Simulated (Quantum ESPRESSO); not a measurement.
# MgO (Periclase): potentials for phonons, part 2 of 3

Wanted: the same phonon run on MgO (Periclase) at several levels.

Quantum ESPRESSO 7.5; DFT LDA, scalar-relativistic, plane waves, PseudoDojo norm-conserving pseudopotentials.

So far. Step 2 (A probe with smearing): A gap of 4.7 eV opens on this mesh, so the crystal is taken as an insulator; the start stands at -6.5 GPa. Step 4 (Ground state): The cell stands at -0.065 GPa, close enough for phonons. The relaxed cell has a = 4.160 Å (conventional setting).

The database entry behind the starting cell differs from later determinations by our own check (about 0.1 % long), so it need not match the best structure at ambient conditions.

## (5) Zone-centre response

At q = 0 one unit cell holds all displacements; symmetry groups them into irreducible representations that are solved one by one. The response to a field gives ε∞ and the Born charges, which polar modes need.

Input file ph.in:

```
phonons
&inputph
   prefix = 'x'
   outdir = './tmp'
   fildyn = 'g.dyn'
   tr2_ph = 1.0d-18
   epsil = .true.
/
0.000000000000 0.000000000000 0.000000000000
```

Command:

```sh
> OMP_NUM_THREADS=1 mpirun -n 4 ph.x -nk 4 -in ph.in > ph.out
```

The log of the run:

```text
[banners, grids, parts of the stress and lines that vanish by symmetry left out]
[banner, memory and clock lines left out]
Program PHONON v.7.5

     ./tmp/x.save/

     IMPORTANT: XC functional enforced from input :
     Exchange-correlation= PW
                           (   1   4   0   0   0   0   0)
     Any further DFT definition will be discarded
     Please, verify this is what you really want

     G-vector sticks info

     Reading collected, re-writing distributed wavefunctions in ./tmp/

     Number and degeneracy of irreps per q-point
       N         xq(1)         xq(2)         xq(3)   N irreps
       1   0.000000000   0.000000000   0.000000000       2
        3   3

     Calculation of q =    0.0000000   0.0000000   0.0000000

     phonons

     bravais-lattice index     =            0
     lattice parameter (alat)  =       5.5592  a.u.
     unit-cell volume          =     121.4836 (a.u.)^3
     number of atoms/cell      =            2
     number of atomic types    =            2
     kinetic-energy cut-off    =      84.0000  Ry
     charge density cut-off    =     336.0000  Ry
     convergence threshold     =      1.0E-18
     beta                      =       0.7000
     number of iterations used =            4
     Exchange-correlation= PW
                           (   1   4   0   0   0   0   0)

     celldm(1)=    5.55918  celldm(2)=    0.00000  celldm(3)=    0.00000
     celldm(4)=    0.00000  celldm(5)=    0.00000  celldm(6)=    0.00000

     crystal axes: (cart. coord. in units of alat)
               a(1) = (  0.0000  0.7071  0.7071 )
               a(2) = (  0.7071  0.0000  0.7071 )
               a(3) = (  0.7071  0.7071  0.0000 )

     reciprocal axes: (cart. coord. in units 2 pi/alat)
               b(1) = ( -0.7071  0.7071  0.7071 )
               b(2) = (  0.7071 -0.7071  0.7071 )
               b(3) = (  0.7071  0.7071 -0.7071 )

     Atoms inside the unit cell:

     Cartesian axes

     site n.  atom      mass           positions (alat units)
        1  Mg     24.3050   tau(    1) = (    0.00000    0.00000    0.00000  )
        2  O      15.9990   tau(    2) = (    0.70711    0.70711    0.70711  )

     Computing dynamical matrix for
                    q = (   0.0000000   0.0000000   0.0000000 )

     49 Sym.Ops. (with q -> -q+G )

     G cutoff =  263.0275  (  12627 G-vectors)     FFT grid: ( 36, 36, 36)
     number of k points=    29
                       cart. coord. in units 2pi/alat
        k(    1) = (   0.0000000   0.0000000   0.0000000), wk =   0.0039062
        k(    2) = (   0.0883883   0.0883883  -0.0883883), wk =   0.0312500
        k(    3) = (   0.1767767   0.1767767  -0.1767767), wk =   0.0312500
        [... further k-points left out ...]

     PseudoPot. # 1 for Mg read from file:
     ./pseudo/Mg.upf
     Pseudo is Norm-conserving, Zval = 10.0
     Using radial grid of 1510 points,  4 beta functions with:
                l(1) =   0
                l(2) =   0
                l(3) =   1
                l(4) =   1

     PseudoPot. # 2 for O  read from file:
     ./pseudo/O.upf
     Pseudo is Norm-conserving + core correction, Zval =  6.0
     Using radial grid of  926 points,  5 beta functions with:
                l(1) =   0
                l(2) =   0
                l(3) =   1
                l(4) =   1
                l(5) =   2

     Mode symmetry, O_h (m-3m)  point group:

     Electric field:
     Dielectric constant
     Born effective charges as d Force / d E

     Atomic displacements:
     There are    2 irreducible representations

     Representation     1      3 modes -  To be done

     Representation     2      3 modes -  To be done

     Alpha used in Ewald sum =   2.8000

     Electric Fields Calculation

      iter #   1   av.it.:   6.0
      thresh= 1.000E-02 alpha_mix =  0.700 |ddv_scf|^2 =  1.727E-08

      iter #   2   av.it.:  11.2
      thresh= 1.314E-05 alpha_mix =  0.700 |ddv_scf|^2 =  1.869E-10

      iter #   3   av.it.:  11.4
      thresh= 1.367E-06 alpha_mix =  0.700 |ddv_scf|^2 =  1.303E-11

      iter #   4   av.it.:  11.5
      thresh= 3.610E-07 alpha_mix =  0.700 |ddv_scf|^2 =  1.757E-13

      iter #   5   av.it.:  11.4
      thresh= 4.192E-08 alpha_mix =  0.700 |ddv_scf|^2 =  6.449E-16

      iter #   6   av.it.:  11.5
      thresh= 2.539E-09 alpha_mix =  0.700 |ddv_scf|^2 =  2.340E-18

      iter #   7   av.it.:  11.9
      thresh= 1.530E-10 alpha_mix =  0.700 |ddv_scf|^2 =  4.535E-20

     End of electric fields calculation

          Dielectric constant in cartesian axis

          (       3.171220382      -0.000000000      -0.000000000 )
          (      -0.000000000       3.171220382      -0.000000000 )
          (      -0.000000000      -0.000000000       3.171220382 )

          Effective charges (d Force / dE) in cartesian axis without acoustic sum rule applied (asr)

           atom    1  Mg    Mean Z*:        1.97200
      Ex  (        1.97200       -0.00000       -0.00000 )
      Ey  (       -0.00000        1.97200       -0.00000 )
      Ez  (       -0.00000       -0.00000        1.97200 )
           atom    2  O     Mean Z*:       -1.97159
      Ex  (       -1.97159       -0.00000       -0.00000 )
      Ey  (       -0.00000       -1.97159       -0.00000 )
      Ez  (       -0.00000       -0.00000       -1.97159 )

          Effective charges Sum: Mean:        0.00041
              0.00041       -0.00000       -0.00000
             -0.00000        0.00041       -0.00000
             -0.00000       -0.00000        0.00041

          Effective charges (d Force / dE) in cartesian axis with asr applied:
           atom    1  Mg    Mean Z*:        1.97179
      E*x (        1.97179        0.00000        0.00000 )
      E*y (        0.00000        1.97179       -0.00000 )
      E*z (        0.00000       -0.00000        1.97179 )
           atom    2  O     Mean Z*:       -1.97179
      E*x (       -1.97179       -0.00000       -0.00000 )
      E*y (       -0.00000       -1.97179        0.00000 )
      E*z (       -0.00000        0.00000       -1.97179 )

     Representation #   1 modes #   1   2   3

     Self-consistent Calculation

      iter #   1   av.it.:   6.8
      thresh= 1.000E-02 alpha_mix =  0.700 |ddv_scf|^2 =  1.123E-06

      iter #   2   av.it.:  11.4
      thresh= 1.060E-04 alpha_mix =  0.700 |ddv_scf|^2 =  5.878E-09

      iter #   3   av.it.:  11.6
      thresh= 7.667E-06 alpha_mix =  0.700 |ddv_scf|^2 =  1.341E-10

      iter #   4   av.it.:  11.4
      thresh= 1.158E-06 alpha_mix =  0.700 |ddv_scf|^2 =  1.064E-12

      iter #   5   av.it.:  11.7
      thresh= 1.032E-07 alpha_mix =  0.700 |ddv_scf|^2 =  8.551E-16

      iter #   6   av.it.:  12.0
      thresh= 2.924E-09 alpha_mix =  0.700 |ddv_scf|^2 =  2.087E-17

      iter #   7   av.it.:  12.1
      thresh= 4.569E-10 alpha_mix =  0.700 |ddv_scf|^2 =  9.097E-20

     End of self-consistent calculation

     Convergence has been achieved

     Representation #   2 modes #   4   5   6

     Self-consistent Calculation

      iter #   1   av.it.:   8.0
      thresh= 1.000E-02 alpha_mix =  0.700 |ddv_scf|^2 =  4.370E-06

      iter #   2   av.it.:  11.9
      thresh= 2.090E-04 alpha_mix =  0.700 |ddv_scf|^2 =  1.826E-08

      iter #   3   av.it.:  12.5
      thresh= 1.351E-05 alpha_mix =  0.700 |ddv_scf|^2 =  8.719E-11

      iter #   4   av.it.:  12.2
      thresh= 9.338E-07 alpha_mix =  0.700 |ddv_scf|^2 =  5.192E-12

      iter #   5   av.it.:  12.1
      thresh= 2.279E-07 alpha_mix =  0.700 |ddv_scf|^2 =  2.984E-14

      iter #   6   av.it.:  12.0
      thresh= 1.727E-08 alpha_mix =  0.700 |ddv_scf|^2 =  4.349E-17

      iter #   7   av.it.:  11.8
      thresh= 6.594E-10 alpha_mix =  0.700 |ddv_scf|^2 =  3.111E-18

      iter #   8   av.it.:  12.4
      thresh= 1.764E-10 alpha_mix =  0.700 |ddv_scf|^2 =  5.515E-21

     End of self-consistent calculation

     Convergence has been achieved

     Number of q in the star =    1
     List of q in the star:
          1   0.000000000   0.000000000   0.000000000

          Dielectric constant in cartesian axis

          (       3.171220382      -0.000000000      -0.000000000 )
          (      -0.000000000       3.171220382      -0.000000000 )
          (      -0.000000000      -0.000000000       3.171220382 )

          Effective charges (d Force / dE) in cartesian axis without acoustic sum rule applied (asr)

           atom    1  Mg    Mean Z*:        1.97200
      Ex  (        1.97200       -0.00000       -0.00000 )
      Ey  (       -0.00000        1.97200       -0.00000 )
      Ez  (       -0.00000       -0.00000        1.97200 )
           atom    2  O     Mean Z*:       -1.97159
      Ex  (       -1.97159       -0.00000       -0.00000 )
      Ey  (       -0.00000       -1.97159       -0.00000 )
      Ez  (       -0.00000       -0.00000       -1.97159 )

          Effective charges Sum: Mean:        0.00041
              0.00041       -0.00000       -0.00000
             -0.00000        0.00041       -0.00000
             -0.00000       -0.00000        0.00041

          Effective charges (d Force / dE) in cartesian axis with asr applied:
           atom    1  Mg    Mean Z*:        1.97179
      E*x (        1.97179        0.00000        0.00000 )
      E*y (        0.00000        1.97179       -0.00000 )
      E*z (        0.00000       -0.00000        1.97179 )
           atom    2  O     Mean Z*:       -1.97179
      E*x (       -1.97179       -0.00000       -0.00000 )
      E*y (       -0.00000       -1.97179        0.00000 )
      E*z (       -0.00000        0.00000       -1.97179 )

     Diagonalizing the dynamical matrix

     q = (    0.000000000   0.000000000   0.000000000 )

 **************************************************************************
     freq (    1) =       0.099901 [THz] =       3.332325 [cm-1]
     freq (    2) =       0.099901 [THz] =       3.332325 [cm-1]
     freq (    3) =       0.099901 [THz] =       3.332325 [cm-1]
     freq (    4) =      12.266394 [THz] =     409.162860 [cm-1]
     freq (    5) =      12.266394 [THz] =     409.162860 [cm-1]
     freq (    6) =      12.266394 [THz] =     409.162860 [cm-1]
 **************************************************************************

     Mode symmetry, O_h (m-3m)  point group:

     freq (   1-   3) =          3.3  [cm-1]   --> T_1u G_15  G_4- I
     freq (   4-   6) =        409.2  [cm-1]   --> T_1u G_15  G_4- I
```

Run time: 53 s. Hardware: 4 MPI ranks of Arm Neoverse V1, shared host.

Numbers from this step:

```yaml
miss_of_the_charge_sum_rule: 4.10e-4 e
largest_acoustic_frequency_at_the_zone_centre_before_the_sum_rule: 3.33 cm⁻¹
highest_optical_zone_centre_mode_no_lo_to_term: 409.2 cm⁻¹
lowest_optical_zone_centre_mode: 409.2 cm⁻¹
mean_high_frequency_dielectric_constant: 3.171
largest_born_charge_in_size_third_of_the_trace: 1.972 e
```

Born charge (rows field, columns displacement), before the sum rule (e), principal values of the symmetric part by kind of site:

| atom | atoms with these values | low | middle | high | mean |
| --- | --- | --- | --- | --- | --- |
| Mg1 | 1 | 1.97 | 1.97 | 1.97 | 1.97 |
| O2 | 1 | -1.97 | -1.97 | -1.97 | -1.97 |

In full for Mg1:

```
1.97 0.00 0.00
0.00 1.97 0.00
0.00 0.00 1.97
```

High-frequency dielectric tensor:

```
3.17 0.00 0.00
0.00 3.17 0.00
0.00 0.00 3.17
```

The acoustic modes at Γ come out as far as 3.3 cm⁻¹ from zero, where they should vanish, a small numerical error; the Born charges miss their sum rule by 4.1e-4 e, which is good.

## (6) Zone-centre analysis

A rigid shift of the crystal must cost nothing, but grids and finite bases break this; the acoustic sum rule is imposed before the matrix is diagonalised again. With Born charges the intensities follow, and the static dielectric tensor.

Input file dynmat.in:

```
&input
   fildyn = 'g.dyn'
   asr = 'simple'
   fileig = 'dynmat.eig'
   lperm = .true.
/
```

Command:

```sh
> dynmat.x -in dynmat.in > dynmat.out
```

The log of the run:

```text
[banner, memory and clock lines left out]
Program DYNMAT v.7.5

     Reading Dynamical Matrix from file g.dyn
     ...Force constants read
     ...epsilon and Z* read
     A direction for q was not specified:TO-LO splitting will be absent

     Polarizability (A^3 units)
     multiply by 0.580134 for Clausius-Mossotti correction
         3.110391   -0.000000   -0.000000
        -0.000000    3.110391   -0.000000
        -0.000000   -0.000000    3.110391

     IR activities are in (D/A)^2/amu units

# mode   [cm-1]    [THz]      IR
    1     -0.00   -0.0000    0.0000
    2     -0.00   -0.0000    0.0000
    3     -0.00   -0.0000    0.0000
    4    409.16   12.2662    9.2972
    5    409.16   12.2662    9.2972
    6    409.16   12.2662    9.2972

Electronic dielectric permittivity tensor (relative, adimensional)
         3.171220   -0.000000   -0.000000
        -0.000000    3.171220   -0.000000
        -0.000000   -0.000000    3.171220

 ... with zone-center polar mode contributions
         9.750852    0.000000    0.000000
         0.000000    9.750852    0.000000
         0.000000    0.000000    9.750852
```

Elapsed: 0.45 s, on 1 thread.

This step gave:

* mean static dielectric constant: 9.751

Unit eigenvectors of the mass-weighted matrix after the sum rule; no LO-TO term. Modes at Γ, with each element's share of the kinetic energy:

| mode | frequency (cm⁻¹) | symmetry | Mg % | O % |
| --- | --- | --- | --- | --- |
| 1 | 0.0 | acoustic | 60 | 40 |
| 2 | 0.0 | acoustic | 60 | 40 |
| 3 | 0.0 | acoustic | 60 | 40 |
| 4 | 409.2 | T1u | 40 | 60 |
| 5 | 409.2 | T1u | 40 | 60 |
| 6 | 409.2 | T1u | 40 | 60 |

Displacements in mode 5 (409.2 cm⁻¹), the largest set to 1:
```
Mg1  0.00  0.00 -0.66
O2   0.00  0.00  1.00
```

Degenerate modes summed, no LO-TO term. Lines of the infrared spectrum (strongest = 100):

| position (cm⁻¹) | lines merged | label | IR intensity, relative |
| --- | --- | --- | --- |
| 409 | 3 | T1u | 100 |

Static dielectric tensor (ions relaxed, fixed cell):

```
9.75 0.00 0.00
0.00 9.75 0.00
0.00 0.00 9.75
```

The rule moves no optical mode by more than 0.1 cm⁻¹.

## (7) The LO-TO splitting (1 0 0)

A longitudinal polar mode sets up a macroscopic field that stiffens it; the term hangs on the direction from which q goes to zero.

Input file dynmat.in:

```
&input
   fildyn = 'g.dyn'
   asr = 'simple'
   fileig = 'dynmat.eig'
   q(1) = 1.0
   q(2) = 0.0
   q(3) = 0.0
/
```

Command:

```sh
> dynmat.x -in dynmat.in > dynmat.out
```

The log of the run:

```text
[banner, memory and clock lines left out]
Program DYNMAT v.7.5

     Reading Dynamical Matrix from file g.dyn
     ...Force constants read
     ...epsilon and Z* read

     Polarizability (A^3 units)
     multiply by 0.580134 for Clausius-Mossotti correction
         3.110391   -0.000000   -0.000000
        -0.000000    3.110391   -0.000000
        -0.000000   -0.000000    3.110391

     IR activities are in (D/A)^2/amu units

# mode   [cm-1]    [THz]      IR
    1     -0.00   -0.0000    0.0000
    2     -0.00   -0.0000    0.0000
    3      0.00    0.0000    0.0000
    4    409.16   12.2662    9.2972
    5    409.16   12.2662    9.2972
    6    717.46   21.5090    9.2972
```

Wall time 0.45 s (1 thread).

Read from the output:

```
highest mode moved by the LO-TO term : 717.5 cm⁻¹
```

Zone-centre frequencies as printed; negative means imaginary. Modes:

| mode | frequency (cm⁻¹) |
| --- | --- |
| 1 | 0 |
| 2 | 0 |
| 3 | 0 |
| 4 | 409.2 |
| 5 | 409.2 |
| 6 | 717.5 |

The field moves one mode, from 409 to 718 cm⁻¹; the others stay.

## (8) Relaxation, LDA, GBRV ultrasoft

Each level has its own equilibrium cell, and frequencies belong to that cell.

The potential files change with the level, under the same file names as before.

This step: DFT LDA, scalar-relativistic, plane waves, GBRV ultrasoft pseudopotentials (Quantum ESPRESSO 7.5).

Input file relax.in:

```
&control
   calculation = 'vc-relax'
   prefix = 'x'
   outdir = './tmp'
   pseudo_dir = './pseudo'
   tprnfor = .true.
   tstress = .true.
   forc_conv_thr = 2.0d-05
   etot_conv_thr = 1.0d-07
   nstep = 40
/
&system
   ibrav = 0
   nat = 2
   ntyp = 2
   ecutwfc = 54
   ecutrho = 324.0
   occupations = 'fixed'
   nbnd = 10
/
&electrons
   conv_thr = 1.0d-11
   mixing_beta = 0.7
   electron_maxstep = 100
/
&ions
/
&cell
   press_conv_thr = 0.2
/
ATOMIC_SPECIES
 Mg     24.3050  Mg.upf
 O      15.9990  O.upf
CELL_PARAMETERS angstrom
     0.000000000    2.080161141    2.080161141
     2.080161141    0.000000000    2.080161141
     2.080161141    2.080161141    0.000000000
ATOMIC_POSITIONS crystal
 Mg     0.000000000   0.000000000   0.000000000
 O      0.500000000   0.500000000   0.500000000
K_POINTS automatic
 8 8 8 0 0 0
```

Command:

```sh
> OMP_NUM_THREADS=1 mpirun -n 4 pw.x -nk 4 -in relax.in > relax.out
```

The log of the run:

```text
[banners, grids, parts of the stress and lines that vanish by symmetry left out]
[banner, memory and clock lines left out]
Program PWSCF v.7.5

[...]
kinetic-energy cutoff     =      54.0000  Ry
     charge density cutoff     =     324.0000  Ry
     scf convergence threshold =      1.0E-11
[...]
energy convergence thresh.=      1.0E-07
     force convergence thresh. =      2.0E-05
     press convergence thresh. =      2.0E-01
     Exchange-correlation= SLA  PZ   NOGX NOGC
                           (   1   1   0   0   0   0   0)
[...]
48 Sym. Ops., with inversion, found
[...]
number of k points=    29
[...]
End of self-consistent calculation
[...]
highest occupied, lowest unoccupied level (ev):     7.9158   12.9660
!    total energy              =    -157.62490480 Ry
[...]
convergence has been achieved in   9 iterations
[...]
kinetic-energy cutoff     =      54.0000  Ry
     charge density cutoff     =     324.0000  Ry
     scf convergence threshold =      1.0E-13
[...]
press convergence thresh. =      2.0E-01
     Exchange-correlation= SLA  PZ   NOGX NOGC
                           (   1   1   0   0   0   0   0)
[...]
48 Sym. Ops., with inversion, found
[...]
number of k points=    29
[...]
End of self-consistent calculation
[...]
highest occupied, lowest unoccupied level (ev):     7.9032   12.9431
!    total energy              =    -157.62490999 Ry
[...]
convergence has been achieved in  10 iterations
[...]
atom    1 type  1   force =    -0.00000000    0.00000000   -0.00000000
     atom    2 type  2   force =     0.00000000    0.00000000   -0.00000000
     Total force =     0.000000     Total SCF correction =     0.000000
[...]
total   stress  (Ry/bohr**3)                   (kbar)     P=        0.06
[...]
XML data file, charge density, pseudopotentials, collected wavefunctions
```

Elapsed: 4.9 s, on 4 MPI ranks.

Little changed from the start: no atom moved by 0.005 Å and no cell edge by 0.1 %.

Read from the output:

```yaml
volume_per_atom: 9.010 Å³
pressure: 0.006000 GPa
gap_on_the_k_mesh: 5.040 eV
```

## (9) Ground state, LDA, GBRV ultrasoft

Input file scf.in:

```
&control
   calculation = 'scf'
   prefix = 'x'
   outdir = './tmp'
   pseudo_dir = './pseudo'
   tprnfor = .true.
   tstress = .true.
/
&system
   ibrav = 0
   nat = 2
   ntyp = 2
   ecutwfc = 45.0
   ecutrho = 270.0
   occupations = 'fixed'
   nbnd = 10
/
&electrons
   conv_thr = 1.0d-12
   mixing_beta = 0.7
   electron_maxstep = 100
/
ATOMIC_SPECIES
 Mg     24.3050  Mg.upf
 O      15.9990  O.upf
CELL_PARAMETERS angstrom
     0.000000000    2.080857497    2.080857497
     2.080857497    0.000000000    2.080857497
     2.080857497    2.080857497    0.000000000
ATOMIC_POSITIONS crystal
 Mg     0.000000000   0.000000000   0.000000000
 O      0.500000000   0.500000000   0.500000000
K_POINTS automatic
 8 8 8 0 0 0
```

Command:

```sh
> OMP_NUM_THREADS=1 mpirun -n 4 pw.x -nk 4 -in scf.in > scf.out
```

The log of the run:

```text
[banners, grids, parts of the stress and lines that vanish by symmetry left out]
[banner, memory and clock lines left out]
Program PWSCF v.7.5

[...]
kinetic-energy cutoff     =      45.0000  Ry
     charge density cutoff     =     270.0000  Ry
     scf convergence threshold =      1.0E-12
[...]
Exchange-correlation= SLA  PZ   NOGX NOGC
                           (   1   1   0   0   0   0   0)
[...]
48 Sym. Ops., with inversion, found
[...]
number of k points=    29
[...]
End of self-consistent calculation
[...]
highest occupied, lowest unoccupied level (ev):     7.9045   12.9433
!    total energy              =    -157.62422908 Ry
[...]
convergence has been achieved in  10 iterations
[...]
atom    1 type  1   force =    -0.00000000    0.00000000   -0.00000000
     atom    2 type  2   force =     0.00000000   -0.00000000   -0.00000000
     Total force =     0.000000     Total SCF correction =     0.000000
[...]
total   stress  (Ry/bohr**3)                   (kbar)     P=        0.30
[...]
XML data file, charge density, pseudopotentials, collected wavefunctions
```

The job ended after 2 s (4 MPI ranks; 7.8 s of CPU time).

This step gave:

```yaml
pressure: 0.03 GPa
gap_on_the_k_mesh: 5.039 eV
```

[end of part 2 of 3]

[Host names and launcher messages were left out of these logs when they were recorded.]

[Logs are printed without paths, hosts, clocks, repeated set-up lines and the standing remarks that a program may print on its own settings, such as how far it seeks lower states.]

[Hosts, paths, dates, database ids (printed as entryN), source tags and the programs' standing remarks are cut or masked in the printed files.]
